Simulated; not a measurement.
# GaP with random displacements of 0.04 Å: spectral function in the small cell's zone, part 2 of 2

Aim: the bands of GaP with random displacements of 0.04 Å unfolded onto the small cell's zone, to see what atomic motion does to them.

DFT, PBE, plane-wave PAW, default files, scalar-relativistic.

So far, gap on the k-mesh (eV): step 2 (effective bands) 1.50.

## Step 3: The host crystal

System of this step: GaP. It takes space group F-43m (No. 216, cubic). The conventional cell has a = 5.451 Å, b = 5.451 Å, c = 5.451 Å, α = 90.00°, β = 90.00°, γ = 90.00°. Nearest to Ga lie 4 P at 2.36 Å. Nearest to P lie 4 Ga at 2.36 Å. Farther neighbours are not listed.

The perfect host is the reference for the supercell.

Input file input.yaml:

```yaml
crystal:
  lattice:
    - [0.0, 2.72525, 2.72525]
    - [2.72525, 0.0, 2.72525]
    - [2.72525, 2.72525, 0.0]
  atoms:
    - { symbol: Ga, position: [0.0, 0.0, 0.0] }
    - { symbol: P, position: [0.75, 0.75, 0.75] }
kpoints:
  mp_grid: { grid: [8, 8, 8] }
  band_path:
    path:
      - [[0.0, 0.0, 0.0], [-0.5, -0.5, 0.0], [-0.375, -0.375, 0.25]]
      - [[-0.375, 0.0, 0.375], [0.0, 0.0, 0.0], [0.0, 0.0, 0.5], [-0.5, -0.25, 0.25], [-0.5, -0.5, 0.0]]
    npoints: 11
scf:
  occupations: { method: fermi_dirac, width: 0.02 }
  n_extra_bands: 12
hamiltonian:
  xc: pbe
  pseudopotentials: { kind: paw }
output:
  forces: true
  stress: true
  dos:
    projected: true
    de: 0.05
    e_range: [-30, 12]
    nscf_kmesh: { grid: [12, 12, 12] }
  fatbands: true
```

Command:

```bash
$ dft run input.yaml --threads 4 --pin off --max-ram 12288MiB --backend cpu --events-out ev --progress --plain --runs-dir out
```

Elapsed: 1.4 s, on 4 threads of Intel Xeon Gold 6455B (Sapphire Rapids), shared host; peak memory 0.39 GiB.

This step gave:

```
free energy                  : -4539.5479 eV
Fermi energy                 : 7.897 eV
symmetry operations          : 24
pressure                     : 2.506 GPa
gap on the k-mesh            : 1.642 eV
gap on the path              : 1.597 eV
least direct gap on the path : 1.828 eV
valence top on path          : 0 eV
```

Electronic bands along the path, in eV, zero at the valence-band maximum; v1 is the highest filled band, c1 the lowest empty one:

| point | v4 | v3 | v2 | v1 | c1 | c2 | c3 | c4 |
| --- | --- | --- | --- | --- | --- | --- | --- | --- |
| Γ | -12.49 | 0.00 | 0.00 | 0.00 | 1.83 | 3.88 | 3.88 | 3.88 |
| 0.45 of the way | -11.63 | -3.29 | -1.51 | -1.51 | 2.33 | 3.87 | 6.36 | 6.36 |
| X | -9.53 | -6.75 | -2.68 | -2.68 | 1.66 | 1.82 | 10.58 | 10.58 |
| 0.45 of the way | -9.51 | -6.71 | -3.16 | -2.59 | 1.83 | 2.60 | 9.64 | 9.79 |
| U | -9.56 | -6.54 | -3.94 | -2.25 | 2.19 | 4.80 | 8.23 | 8.25 |
| jump to K | -9.56 | -6.54 | -3.94 | -2.25 | 2.19 | 4.80 | 8.23 | 8.25 |
| 0.45 of the way | -11.16 | -4.59 | -2.73 | -0.80 | 3.31 | 5.20 | 5.21 | 5.89 |
| Γ | -12.49 | 0.00 | 0.00 | 0.00 | 1.83 | 3.88 | 3.88 | 3.88 |
| 0.45 of the way | -11.84 | -3.48 | -0.58 | -0.58 | 2.23 | 4.68 | 4.68 | 5.98 |
| L | -10.43 | -6.63 | -1.12 | -1.12 | 1.67 | 4.71 | 4.71 | 8.28 |
| 0.45 of the way | -10.09 | -6.44 | -3.00 | -1.80 | 3.31 | 4.28 | 6.25 | 7.96 |
| W | -9.43 | -6.55 | -3.58 | -3.42 | 4.70 | 4.86 | 6.10 | 6.14 |
| 0.55 of the way | -9.49 | -6.67 | -3.10 | -3.04 | 2.59 | 2.77 | 8.74 | 8.86 |
| X | -9.53 | -6.75 | -2.68 | -2.68 | 1.66 | 1.82 | 10.58 | 10.58 |

Of the projections kept (Ga s, Ga p, P s, P p, not projected), the largest for each band there; the rest of the weight can lie on other orbitals:

```csv
point,v4,v3,v2,v1,c1,c2,c3,c4
Γ,P s 0.52,P p 0.87,P p 0.87,P p 0.87,Ga s 0.52,Ga p 0.83,Ga p 0.83,Ga p 0.83
X,P s 0.64,Ga s 0.51,P p 0.67,P p 0.67,Ga p 0.61,P p 0.42,Ga p 0.57,Ga p 0.57
U,P s 0.63,Ga s 0.51,P p 0.59,P p 0.68,Ga p 0.35,P p 0.33,Ga p 0.54,not projected 0.77
K,P s 0.63,Ga s 0.51,P p 0.59,P p 0.68,Ga p 0.35,P p 0.33,Ga p 0.54,not projected 0.77
Γ,P s 0.52,P p 0.87,P p 0.87,P p 0.87,Ga s 0.52,Ga p 0.83,Ga p 0.83,Ga p 0.83
L,P s 0.54,P p 0.47,P p 0.75,P p 0.75,Ga s 0.36,Ga p 0.60,Ga p 0.60,not projected 0.68
```

The DOS has structure finer than the step of the table below, so its rows give means over 2 eV, whole bins alone (the curve runs from -16.1 to 12.8 eV). Peaks (eV: height): total -14.4: 47.0; P 3p -6.3: 1.06, -3.7: 0.782, -2.6: 1.04, 2.9: 0.569; Ga 4p -2.6: 0.507, 2.9: 0.576, 4.6: 1.22, 5.7: 0.772; P 3s -14.6: 0.559, -9.6: 0.760, -6.3: 0.117, 2.9: 0.267; Ga 4s -10.4: 0.197, -6.4: 0.976, 2.9: 0.526.

DOS against E, zero at the valence-band maximum; means over each step; values in states/eV/cell:

```
E (eV)  total     P 3p    Ga 4p     P 3s    Ga 4s    Ga 3d
   -14   5.00   0.0203  0.00732   0.0293  0.00179     4.94
   -12  0.241  0.00987   0.0490    0.108   0.0672  0.00497
   -10  0.759   0.0230    0.200    0.413   0.0938   0.0275
    -8      0        0        0        0        0        0
    -6  0.752    0.332   0.0748   0.0540    0.282  0.00359
    -4  0.648    0.363    0.180   0.0373   0.0596  0.00431
    -2   1.40    0.932    0.393   0.0211   0.0343  0.00961
     0  0.201    0.156   0.0384  0.00132  0.00200  0.00216
     2  0.684    0.158    0.196   0.0960    0.157  0.00176
     4   1.30    0.313    0.519   0.0999    0.151  0.00225
     6   1.16    0.257    0.504   0.0452   0.0510  0.00151
     8   1.08    0.153    0.286   0.0390   0.0317   7.8e-4
    10   1.27   0.0989    0.196   0.0212   0.0224   4.9e-4
```

The spectra weight each projected shell by its atomic cross section (Dirac–Hartree–Slater) and angular factor, for unpolarised light with the analyser at 60° from the beam. Broadening, on top of any smearing of the DOS itself: a Gaussian of 0.2 eV and a Lorentzian of 0.1 eV plus 0 times the binding energy (full widths), Fermi edge at 77 K. Curves are cut 10 eV under the photon energy, above any shell that the free atom's threshold puts out of reach, or at the lower edge of the window: 11.2 eV at 21.2 eV, 16.2 eV at 40.8 eV, 16.2 eV at 1486.7 eV, 16.2 eV at 2984.3 eV and 16.2 eV at 8047.8 eV. Dipole terms alone, which is rough above 3 keV; no background, satellites or final-state effects.

Share of each shell in the spectrum's area (%), by photon energy:

```
shell  21.2 eV  40.8 eV  1486.7 eV  2984.3 eV  8047.8 eV
Ga 4s      0.4      1.6        3.8       10.2       31.4
Ga 4p     29.6      1.4        2.4        4.2        6.1
Ga 3d      0.0     79.1       84.5       69.7       34.9
 P 3s      3.9      6.5        6.0       12.3       24.8
 P 3p     66.1     11.4        3.3        3.6        2.8
```

At this level the gap is 1.60 eV on the path.

## Step 4: Other settings

This step: DFT, PBE, plane-wave PAW, default files, scalar-relativistic; changed: scf.occupations.method = "tetrahedron_uncorrected", scf.convergence.dr2_threshold = 1e-08.

System of this step: GaP. The cell holds 16 atoms: 8 Ga and 8 P. Its edges and angles: a = 7.708 Å, b = 7.708 Å, c = 7.708 Å, α = 60.0°, β = 120.0°, γ = 120.0°. It derives from GaP. How the cell was made: thermal; rms displacement (Å): 0.04.

Some settings are changed to see whether the read-outs move.

Input file input.yaml:

```yaml
crystal:
  lattice:
    - [0.0, -5.4505, -5.4505]
    - [5.4505, 5.4505, 0.0]
    - [5.4505, 0.0, 5.4505]
  atoms:
    - { symbol: Ga, position: [0.501632934, 0.9960215661, 0.0005806148] }
    - { symbol: Ga, position: [0.4982515673, 0.503065047, 0.9987163982] }
    - { symbol: Ga, position: [0.4989055444, 0.9955803952, 0.5020780135] }
    - { symbol: Ga, position: [0.5054982917, 0.5066540251, 0.5002726233] }
    - { symbol: Ga, position: [0.9941504069, 0.0009297589, 0.9950100288] }
    - { symbol: Ga, position: [0.9989720662, 0.4986174417, 0.994043426] }
    - { symbol: Ga, position: [0.0012118606, 0.9991441582, 0.4981895201] }
    - { symbol: Ga, position: [0.0025547168, 0.5022874188, 0.5000572704] }
    - { symbol: P, position: [0.1275905415, 0.3811066753, 0.3706289784] }
    - { symbol: P, position: [0.1269006798, 0.8727452096, 0.3761670134] }
    - { symbol: P, position: [0.1223047665, 0.3723924326, 0.8721442429] }
    - { symbol: P, position: [0.1274146473, 0.8729745361, 0.8757359713] }
    - { symbol: P, position: [0.6250828217, 0.3693407421, 0.3760352489] }
    - { symbol: P, position: [0.6186524123, 0.8736110089, 0.3716886261] }
    - { symbol: P, position: [0.622525081, 0.3736781032, 0.8678570587] }
    - { symbol: P, position: [0.6291901298, 0.8793750005, 0.8707650644] }
kpoints:
  mp_grid: { grid: [4, 4, 4] }
scf:
  occupations: { method: tetrahedron_uncorrected }
  n_extra_bands: 17
  convergence: { dr2_threshold: 1.0e-08 }
hamiltonian:
  xc: pbe
  pseudopotentials: { kind: paw }
output:
  forces: true
  stress: true
  eigenstates:
    kpoints:
      - [0.0, 0.0, 0.0]
      - [0.25, 0.0, -0.25]
      - [0.5, 0.0, -0.5]
      - [-0.25, 0.0, 0.25]
      - [-0.125, 0.25, 0.125]
      - [-0.25, 0.5, 0.25]
      # [... 10 more points ...]
      - [0.0, 0.5, -0.5]
      - [0.0, 0.25, 0.25]
    e_range: [-12.0, 8.0]
    unfold: { supercell_matrix: [[-2, 0, 0], [0, 0, 2], [0, 2, 0]] }
```

Run time: 20 s. Hardware: 4 threads; peak memory 1.4 GiB; 79 s of CPU time.

Numbers from this step:

| Quantity | Value |
| --- | --- |
| free energy | -36316.2492 eV |
| Fermi energy | 7.131 eV |
| symmetry operations | 1 |
| pressure | 2.614 GPa |
| gap on the k-mesh | 1.499 eV |

A(k,E), total over k along the path and E. Zero: valence-band maximum.

Ten even steps from '0' (0.0 eV⁻¹) to '9' (3.6 eV⁻¹), each cell a mean:
```
0301050050301000100070
2032212300022410200002
2002510000020013000005
0000000000000000000000
8000000000382000000000
0900000004404600000000
0310000020100087200000
0150001110202000220000
0007651203000000004006
0010030000000000020570
0010002331000300002200
0000000001000000000000
0002000000000000000000
0001000020000050000000
0000422200000003223334
0000000000000000000000
0000000000000000000000
0000000000000000000000
0000343400000000002333
0001000040000001231000
0001000000000041000000
0030000004000200000000
```
Columns: k along the path (Å⁻¹) from 0 to 5.17 (not evenly spaced); rows upwards: E (eV) from -11.7 to 3.07.

Peaks of A(k,E) at the labelled points: for each region the eleven nearest the zero at most, each over 6 % of that point's highest, and the highest may be left out; weight and spread sum the levels within three half widths or 0.3 eV, so near peaks share levels. Peaks of the spectral function:

```
point  weight on  E (eV)  A (1/eV)  weight near the peak  rms spread of levels (eV)
    Γ      total   -0.04     14.96                 2.947                      0.027
    Γ      total    1.82     5.152                 1.008                      0.081
    X      total   -9.62     3.598                 0.987                      0.051
    X      total   -9.52     3.915                 0.987                      0.051
    X      total   -6.88     4.399                 0.949                      0.112
    X      total   -6.62     1.908                     1                       0.12
    X      total   -2.72     9.347                 1.988                      0.034
    X      total     1.5     3.249                 1.326                      0.085
    X      total     1.6      3.43                 1.994                       0.13
    X      total     1.7     4.598                 1.994                       0.13
    X      total    1.84     4.694                 1.622                      0.102
    U      total    -9.6     6.204                 0.974                          0
    U      total   -6.62     5.465                  0.99                      0.055
    U      total   -3.98     6.197                 0.987                          0
    U      total   -2.32     6.107                 0.978                      0.032
    U      total    2.12     5.985                 0.972                          0
    K      total   -9.58     5.917                 0.966                          0
    K      total   -6.62     5.749                  0.99                      0.041
    K      total      -4     6.183                 0.976                          0
    K      total    -2.3     6.019                 0.979                      0.042
    K      total    2.14     6.016                 0.972                          0
    L      total  -10.52     3.286                  0.99                      0.074
    L      total  -10.38     3.017                  0.99                      0.074
    L      total   -6.74     3.443                 0.998                      0.072
    L      total   -6.64     3.061                 0.998                      0.072
    L      total   -1.24     5.589                 1.984                      0.086
    L      total   -1.12     5.264                 1.984                      0.086
    L      total     1.6     4.034                 1.001                      0.074
    W      total    -9.5     4.324                 0.987                      0.035
    W      total   -9.46     4.286                 0.987                      0.035
    W      total   -6.64     3.998                 0.989                      0.043
    W      total   -6.56     3.972                 0.989                      0.043
    W      total   -3.62     5.869                 1.991                      0.115
    W      total   -3.48     5.005                 1.991                      0.115
```

Edge weights, by row:

| state (among the solved points) | E (eV) | k1 | k2 | k3 | weight |
| --- | --- | --- | --- | --- | --- |
| valence top | 0 | 0 | 0 | 0 | 0.981 |
| conduction bottom | 1.499 | 0.5 | 0.5 | 0 | 0.372 |
| conduction bottom | 1.499 | 0 | 0.5 | 0.5 | 0.309 |
| conduction bottom | 1.499 | 0.5 | 0 | 0.5 | 0.101 |
| conduction bottom | 1.499 | 0.5 | 0.5 | 0.5 | 0.096 |

Levels are drawn here with a half width of 0.05 eV, so heights of A(k,E) don't compare between steps with other widths.

The two runs compared:

```csv
quantity,this run,base run,difference
gap on the k-mesh (eV),1.4992,1.4992,-5.3e-6
```

The gap on the k-mesh moves by 0.00 eV at most against the base run, and the converged energy is the same to the last digits.

## Step 5: What came out

```yaml
least_gap_of_the_main_run_on_its_meshes_and_path: 1.50 eV
valence_top_among_the_solved_points: 0.00 eV, weight 0.98 at (0.00, 0.00, 0.00) of the small cell's zone
conduction_bottom_among_the_solved_points: 1.50 eV, weight 0.37 at (0.50, 0.50, 0.00) of the small cell's zone
weight_of_the_stored_levels_near_the_edges_6_ev_each_way_at_most_held_by_levels_of_under_half_a_state: 28 %, in 7.1 levels a point
strongest_listed_peak_within_13_ev_of_the_zero_at_1486p7_ev: 10.3 eV binding, mostly P 3s
strongest_listed_peak_within_13_ev_of_the_zero_at_21p2_ev: 2.4 eV binding, mostly P 3p
```

**Reading.** In GaP with random displacements of 0.04 Å, 56 % of the unfolded weight of the stored levels near the edges (6 eV each way at most) lies in levels of weight 0.8 or more, which follow one band of the small cell, and 28 % in levels under 0.5; close or degenerate levels can share a band's weight without a visible splitting, and the cell has a gap of 1.50 eV. At 21.2 eV the valence spectrum has its highest listed peaks within 10.8 eV at 1.3 eV (P 3p), 2.4 eV (P 3p), 3.2 eV (P 3p) and 6.4 eV (P 3p). At 1486.7 eV the valence spectrum has its highest listed peaks within 13 eV at 2.3 eV (mixed, P 3p leading), 3.2 eV (mixed, P 3p leading), 6.4 eV (Ga 4s) and 10.3 eV (P 3s), and the deeper Ga 3d line at 14.6 eV is higher still (without the spin–orbit splitting that a measurement shows). The shell named is the one with most of the intensity, cross sections included, not always the one with most states there. In the main run, from 1486.7 eV towards hard X-rays the Ga 4s share grows by 38 points, as its cross section falls more slowly with photon energy than those of the shells it gains on. Semilocal functionals put filled localised shells such as Ga 3d too near the top of the filled states. The spectra rest on a 4×4×4 mesh, so closely spaced maxima can be ripples of the mesh. Semilocal Kohn–Sham gaps are too small. Point labels of the unfolded spectra are those of the small cell's ideal zone; band tables of other cells use their own zones, and a strained cell shifts the points a little. One cell of 16 atoms and one direction of each star were sampled; over many such cells the split levels would merge into broadened bands.

[Logs are printed without paths, hosts, clocks, repeated set-up lines and the standing remarks that a program may print on its own settings, such as how far it seeks lower states.]

[Hosts, paths, dates, database ids (printed as entryN), source tags and the programs' standing remarks are cut or masked in the printed files.]

[Maps of the electrostatic potential energy from the program leave out the sawtooth potential of an applied field or a dipole correction, so their vacuum need not be flat; work functions include it.]
